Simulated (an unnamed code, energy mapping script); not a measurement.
# Spin model of CaGd2 from collinear orders (0.25 holes a magnetic atom), part 2 of 2

How strongly do the moments of CaGd2 couple under PBE+U (6.9 eV)? The plan is to run several orders and fit a Heisenberg model.

PBE with U = 6.9 eV on Gd f, ortho-atomic projectors; plane waves, U on orthogonalised atomic orbitals unless named otherwise, collinear spin, no spin–orbit coupling.

So far. Step 4 (Compensated +− start in cell A (3 atoms)): The run ends antiferromagnetic, 8.44 meV a magnetic atom above the parallel order of its cell (energies taken at zero occupation width, not the printed F). Step 5 (Parallel start in cell B (6 atoms)): The run ends ferromagnetic. For each magnetic atom its energy differs from the parallel run of the first cell by -0.18 meV, an error that one common reference would have brought in.

### Step 6. Order 4: compensated +−−+, cell B of 6 atoms

This order reverses 2 of the 4 neighbours at 3.37 Å, 4 of the 4 neighbours at 3.52 Å and 1 of the 1 neighbours at 5.42 Å, counted for an average magnetic atom.

File input.yaml:

```yaml
crystal:
  lattice:
    - [-3.5171129, 3.5171129, 0.0]
    - [3.5171129, 3.5171129, 0.0]
    - [1.75855645, -1.75855645, -7.694592839]
  atoms:
    - { symbol: Gd, position: [0.323956333, 0.0, 0.647912666], spin: 7.0 }
    - { symbol: Gd, position: [0.823956333, 0.5, 0.647912666], spin: -7.0 }
    - { symbol: Gd, position: [0.676043667, 0.0, 0.352087334], spin: -7.0 }
    - { symbol: Gd, position: [0.176043667, 0.5, 0.352087334], spin: 7.0 }
    - { symbol: Ca, position: [0.0, 0.0, 0.0] }
    - { symbol: Ca, position: [0.5, 0.5, 0.0] }
magnetization:
  spin_polarized: true
total_charge: 1.0
kpoints:
  mp_grid: { grid: [7, 7, 7] }
hamiltonian:
  xc: pbe
  hubbard:
    sites:
      - { species: Gd, l: f, u_eff: 6.9 }
      - { site: 0, l: f, u_eff: 6.9, starting_ns: [{ spin: up, occupation_matrix: gd1_major }, { spin: down, occupation_matrix: gd1_minor }] }
      - { site: 1, l: f, u_eff: 6.9, starting_ns: [{ spin: up, occupation_matrix: gd1_minor }, { spin: down, occupation_matrix: gd1_major }] }
      - { site: 2, l: f, u_eff: 6.9, starting_ns: [{ spin: up, occupation_matrix: gd2_minor }, { spin: down, occupation_matrix: gd2_major }] }
      - { site: 3, l: f, u_eff: 6.9, starting_ns: [{ spin: up, occupation_matrix: gd2_major }, { spin: down, occupation_matrix: gd2_minor }] }
    projectors: ortho-atomic
    occupation_matrices:
      gd1_major:
        matrix:
          - [0.999, 0.0, 0.0, 0.0, 0.0, 0.0, 0.0]
          - [0.0, 0.999, 0.0, 0.0, 0.0, 0.0, 0.0]
          - [0.0, 0.0, 0.999, 0.0, 0.0, 0.0, 0.0]
          - [0.0, 0.0, 0.0, 0.999, 0.0, 0.0, 0.0]
          - [0.0, 0.0, 0.0, 0.0, 0.999, 0.0, 0.0]
          - [0.0, 0.0, 0.0, 0.0, 0.0, 0.999, 0.0]
          - [0.0, 0.0, 0.0, 0.0, 0.0, 0.0, 0.999]
      gd1_minor:
        matrix:
          - [0.001, 0.0, 0.0, 0.0, 0.0, 0.0, 0.0]
          - [0.0, 0.001, 0.0, 0.0, 0.0, 0.0, 0.0]
          - [0.0, 0.0, 0.001, 0.0, 0.0, 0.0, 0.0]
          - [0.0, 0.0, 0.0, 0.001, 0.0, 0.0, 0.0]
          - [0.0, 0.0, 0.0, 0.0, 0.001, 0.0, 0.0]
          - [0.0, 0.0, 0.0, 0.0, 0.0, 0.001, 0.0]
          - [0.0, 0.0, 0.0, 0.0, 0.0, 0.0, 0.001]
      gd2_major:
        matrix:
          - [0.999, 0.0, 0.0, 0.0, 0.0, 0.0, 0.0]
          - [0.0, 0.999, 0.0, 0.0, 0.0, 0.0, 0.0]
          - [0.0, 0.0, 0.999, 0.0, 0.0, 0.0, 0.0]
          - [0.0, 0.0, 0.0, 0.999, 0.0, 0.0, 0.0]
          - [0.0, 0.0, 0.0, 0.0, 0.999, 0.0, 0.0]
          - [0.0, 0.0, 0.0, 0.0, 0.0, 0.999, 0.0]
          - [0.0, 0.0, 0.0, 0.0, 0.0, 0.0, 0.999]
      gd2_minor:
        matrix:
          - [0.001, 0.0, 0.0, 0.0, 0.0, 0.0, 0.0]
          - [0.0, 0.001, 0.0, 0.0, 0.0, 0.0, 0.0]
          - [0.0, 0.0, 0.001, 0.0, 0.0, 0.0, 0.0]
          - [0.0, 0.0, 0.0, 0.001, 0.0, 0.0, 0.0]
          - [0.0, 0.0, 0.0, 0.0, 0.001, 0.0, 0.0]
          - [0.0, 0.0, 0.0, 0.0, 0.0, 0.001, 0.0]
          - [0.0, 0.0, 0.0, 0.0, 0.0, 0.0, 0.001]
scf:
  occupations: { method: fermi_dirac, width: 0.07 }
output:
  eigenvalues: true
```

The run is started by

```sh
$ dft run input.yaml --threads 4 --pin off --max-ram 8192MiB --backend cpu --events-out ev --progress --plain --runs-dir out
```

Numbers of over 12 decimals in the logs are rounded to 6 here.

The program printed:

```text
[...]
Crystal: 6 atoms, lattice volume = 190.366 Å³
Basis set: ecut = 420 eV, 3741 PW (Γ)
Bands: 72, of which v1, the nominal top of the filled ones, is band 46 counted from 1 (45 counted from 0)
Symmetry: 8 space group operations
[...]
k-points: 64 of 343
[...]
Starting moments: Σ|m| = 28 μB on 4 of 6 sites
[...]
k-point 1 ↑: bands = [... 42 lower, 9.6002, 10.1366, 10.3190, 10.3830, 10.8207, 11.6276, 11.6669, 12.0204, ... 22 higher]
  k-point 2 ↑: bands = [... 42 lower, 9.5686, 10.0954, 10.3130, 10.3864, 10.8527, 11.7597, 11.8197, 11.9077, ... 22 higher]
  k-point 63 ↓: bands = [... 42 lower, 9.7350, 9.9625, 11.1107, 11.3084, 11.6149, 11.7468, 11.9439, 12.1434, ... 22 higher]
Occupation matrices written to <dir>
[key lines of the parts left out:]
SCF converged after 14 iterations
Magnetization: -0.0000 μB (45.5000 up, 45.5000 down)
Free energy (F): -40972.453218 eV
Fermi energy:    10.888298 eV
```

The job ended after 68 s (4 threads of Arm Neoverse N1, shared host; peak memory 1.7 GiB; 4.5 min of CPU time).

The run ends antiferromagnetic, 20.44 meV a magnetic atom above the parallel order of its cell (energies taken at zero occupation width, not the printed F).

### Step 7. Order 5: compensated +−+−, cell B of 6 atoms

This order reverses 2 of the 4 neighbours at 3.37 Å, 4 of the 4 neighbours at 3.52 Å and 0 of the 1 neighbours at 5.42 Å, counted for an average magnetic atom.

input.yaml, as its differences from that of step 6:

```diff
@@ -8,4 +8,4 @@
     - { symbol: Gd, position: [0.823956333, 0.5, 0.647912666], spin: -7.0 }
-    - { symbol: Gd, position: [0.676043667, 0.0, 0.352087334], spin: -7.0 }
-    - { symbol: Gd, position: [0.176043667, 0.5, 0.352087334], spin: 7.0 }
+    - { symbol: Gd, position: [0.676043667, 0.0, 0.352087334], spin: 7.0 }
+    - { symbol: Gd, position: [0.176043667, 0.5, 0.352087334], spin: -7.0 }
     - { symbol: Ca, position: [0.0, 0.0, 0.0] }
@@ -24,4 +24,4 @@
       - { site: 1, l: f, u_eff: 6.9, starting_ns: [{ spin: up, occupation_matrix: gd1_minor }, { spin: down, occupation_matrix: gd1_major }] }
-      - { site: 2, l: f, u_eff: 6.9, starting_ns: [{ spin: up, occupation_matrix: gd2_minor }, { spin: down, occupation_matrix: gd2_major }] }
-      - { site: 3, l: f, u_eff: 6.9, starting_ns: [{ spin: up, occupation_matrix: gd2_major }, { spin: down, occupation_matrix: gd2_minor }] }
+      - { site: 2, l: f, u_eff: 6.9, starting_ns: [{ spin: up, occupation_matrix: gd2_major }, { spin: down, occupation_matrix: gd2_minor }] }
+      - { site: 3, l: f, u_eff: 6.9, starting_ns: [{ spin: up, occupation_matrix: gd2_minor }, { spin: down, occupation_matrix: gd2_major }] }
     projectors: ortho-atomic
```

The program printed:

```text
[...]
Crystal: 6 atoms, lattice volume = 190.366 Å³
Basis set: ecut = 420 eV, 3741 PW (Γ)
Bands: 72, of which v1, the nominal top of the filled ones, is band 46 counted from 1 (45 counted from 0)
Symmetry: 8 space group operations
[...]
k-points: 64 of 343
[...]
Starting moments: Σ|m| = 28 μB on 4 of 6 sites
[...]
k-point 1 ↑: bands = [... 42 lower, 9.6079, 10.1416, 10.2863, 10.4264, 10.8482, 11.6267, 11.6491, 11.9745, ... 22 higher]
  k-point 2 ↑: bands = [... 42 lower, 9.5466, 10.1001, 10.3515, 10.3515, 10.8728, 11.7746, 11.8200, 11.8896, ... 22 higher]
  k-point 63 ↓: bands = [... 42 lower, 9.7366, 9.9684, 11.0787, 11.3842, 11.5166, 11.7996, 11.9324, 12.1248, ... 22 higher]
Occupation matrices written to <dir>
[key lines of the parts left out:]
SCF converged after 14 iterations
Magnetization: -0.0000 μB (45.5000 up, 45.5000 down)
Free energy (F): -40972.447084 eV
Fermi energy:    10.885572 eV
```

Wall time 66 s (4 threads); peak memory 1.7 GiB.

The run ends antiferromagnetic, 21.92 meV a magnetic atom above the parallel order of its cell (energies taken at zero occupation width, not the printed F).

### Step 8. Uncompensated +++− start in cell B (6 atoms)

This order reverses 2 of the 4 neighbours at 3.37 Å, 2 of the 4 neighbours at 3.52 Å and 0.5 of the 1 neighbours at 5.42 Å, counted for an average magnetic atom.

input.yaml, as its differences from that of step 7:

```diff
@@ -7,3 +7,3 @@
     - { symbol: Gd, position: [0.323956333, 0.0, 0.647912666], spin: 7.0 }
-    - { symbol: Gd, position: [0.823956333, 0.5, 0.647912666], spin: -7.0 }
+    - { symbol: Gd, position: [0.823956333, 0.5, 0.647912666], spin: 7.0 }
     - { symbol: Gd, position: [0.676043667, 0.0, 0.352087334], spin: 7.0 }
@@ -23,3 +23,3 @@
       - { site: 0, l: f, u_eff: 6.9, starting_ns: [{ spin: up, occupation_matrix: gd1_major }, { spin: down, occupation_matrix: gd1_minor }] }
-      - { site: 1, l: f, u_eff: 6.9, starting_ns: [{ spin: up, occupation_matrix: gd1_minor }, { spin: down, occupation_matrix: gd1_major }] }
+      - { site: 1, l: f, u_eff: 6.9, starting_ns: [{ spin: up, occupation_matrix: gd1_major }, { spin: down, occupation_matrix: gd1_minor }] }
       - { site: 2, l: f, u_eff: 6.9, starting_ns: [{ spin: up, occupation_matrix: gd2_major }, { spin: down, occupation_matrix: gd2_minor }] }
```

The program printed:

```text
[...]
Crystal: 6 atoms, lattice volume = 190.366 Å³
Basis set: ecut = 420 eV, 3741 PW (Γ)
Bands: 72, of which v1, the nominal top of the filled ones, is band 46 counted from 1 (45 counted from 0)
Symmetry: 4 space group operations
[...]
k-points: 64 of 343 (time reversal used)
[...]
Starting moments: Σ|m| = 28 μB on 4 of 6 sites
[...]
k-point 0 ↑: bands = [... 42 lower, 2.4540, 2.4542, 2.4545, 6.3277, 8.6889, 9.1251, 9.2395, 9.4711, ... 22 higher]
  k-point 1 ↑: bands = [... 42 lower, 2.4540, 2.4541, 2.4545, 6.3991, 8.4934, 9.1425, 9.2344, 9.4222, ... 22 higher]
  k-point 2 ↑: bands = [... 42 lower, 2.4538, 2.4539, 2.4544, 6.6029, 8.0556, 9.1337, 9.2337, 9.3874, ... 22 higher]
  k-point 63 ↓: bands = [... 42 lower, 12.3523, 12.4817, 12.5505, 12.6790, 12.8839, 13.0054, 13.1812, 13.2456, ... 22 higher]
Occupation matrices written to <dir>
[key lines of the parts left out:]
SCF converged after 18 iterations
Magnetization: 15.3751 μB (53.1876 up, 37.8124 down)
Free energy (F): -40972.487672 eV
Fermi energy:    10.906145 eV
```

The job ended after 3 min (4 threads; peak memory 1.7 GiB; 11 min of CPU time).

The run ends ferrimagnetic, 11.71 meV a magnetic atom above the parallel order of its cell (energies taken at zero occupation width, not the printed F).

### Step 9. The fit

Each energy difference is a sum of couplings weighted by the pairs that the order reverses. A few near shells are fitted to the differences by least squares. Energies are those extrapolated to zero occupation width, not the free energies F.

The orders that converged (zero: parallel moments in the same cell):

```tsv
order	atoms	energy (meV a magnetic atom)	moments (μB)	moments kept as typed	opposed neighbours at 3.37, 3.52, 5.42 Å
parallel in cell A	3	0.00	7.36	yes	0, 0, 0
compensated +− in cell A	3	8.44	7.33	yes	4, 0, 1
parallel in cell B	6	0.00	7.35	yes	0, 0, 0
compensated +−−+ in cell B	6	20.44	7.27	yes	2, 4, 1
compensated +−+− in cell B	6	21.92	7.27	yes	2, 4, 0
uncompensated +++− in cell B	6	11.71	7.24 to 7.37	yes	2, 2, 0.5
```

The Heisenberg fit (each pair counts twice, positive J is ferromagnetic):

```tsv
pair	distance (Å)	neighbours	J (meV)
Gd–Gd	3.37	4	1.21
Gd–Gd	3.52	4	2.11
Gd–Gd	5.42	1	-0.740
```

These orders cannot tell some unfitted shells from fitted ones: the value at 3.37 Å holds J(3.37) + 2 J(6.01) + 2 J(6.46) and the value at 5.42 Å holds J(5.42) − 4 J(6.46) + 4 J(7.36); other unfitted shells add to the values wholly or in part. No temperature is drawn.

### Step 10. Beside the first set of runs

The first set of orders, under PBE+U (6.9 eV), undoped, took 24 min of CPU time summed over its finished orders (seed run apart), these 29 min.

```tsv
quantity	this set	first set
J at 3.37 Å, meV	1.21	-2.52
J at 3.52 Å, meV	2.11	0.606
J at 5.42 Å, meV	-0.740	-0.280
```

The coupling that led in the first set goes from -2.52 to 1.21 meV.

### Step 11. Results

| Item | Value |
| --- | --- |
| lowest order tried | parallel |
| largest fitted value (a combination of shells), Gd–Gd at 3.52 Å | 2.11 meV |

**Reading.** Of the orders tried, CaGd2 (0.25 holes a magnetic atom) prefers parallel moments under PBE+U (6.9 eV). The largest fitted coupling is the Gd–Gd pair at 3.52 Å, ferromagnetic at 2.1 meV. The orders also reverse pairs at 6.01 and 6.46 Å, which are not fitted, so the fitted values hold their part too. No fitted order reverses the pairs at 4.97 Å, so their coupling is unknown and is set to zero in the model. The 4 differences hold only 3 independent equations for a pair model, so the fit of 3 couplings has none to spare and its small miss tests the pair form alone. In the fitted orders moments change by up to 1.5 % against the parallel run of the same cell, so their size stays put. Every order is gapless on its mesh at this level. In a metal exchange reaches farther, and a short model of fixed moments is less apt. With a near shell that the orders cannot separate, no temperature is given. Doping by a uniform background in a small cell leaves no room for polarons or dopant disorder, and added carriers make exchange long-ranged, which a few shells describe poorly.

[Logs and program files are shortened in this print: banners, set-up blocks, solver, clock and traceback lines can be left out without a mark of their own.]

[Logs are printed without paths, hosts, clocks, repeated set-up lines and the standing remarks that a program may print on its own settings, such as how far it seeks lower states.]

[Hosts, paths, dates, database ids (printed as entryN), source tags and the programs' standing remarks are cut or masked in the printed files.]

[Where a cell is said to come from a database of computed structures, the database is the Materials Project.]
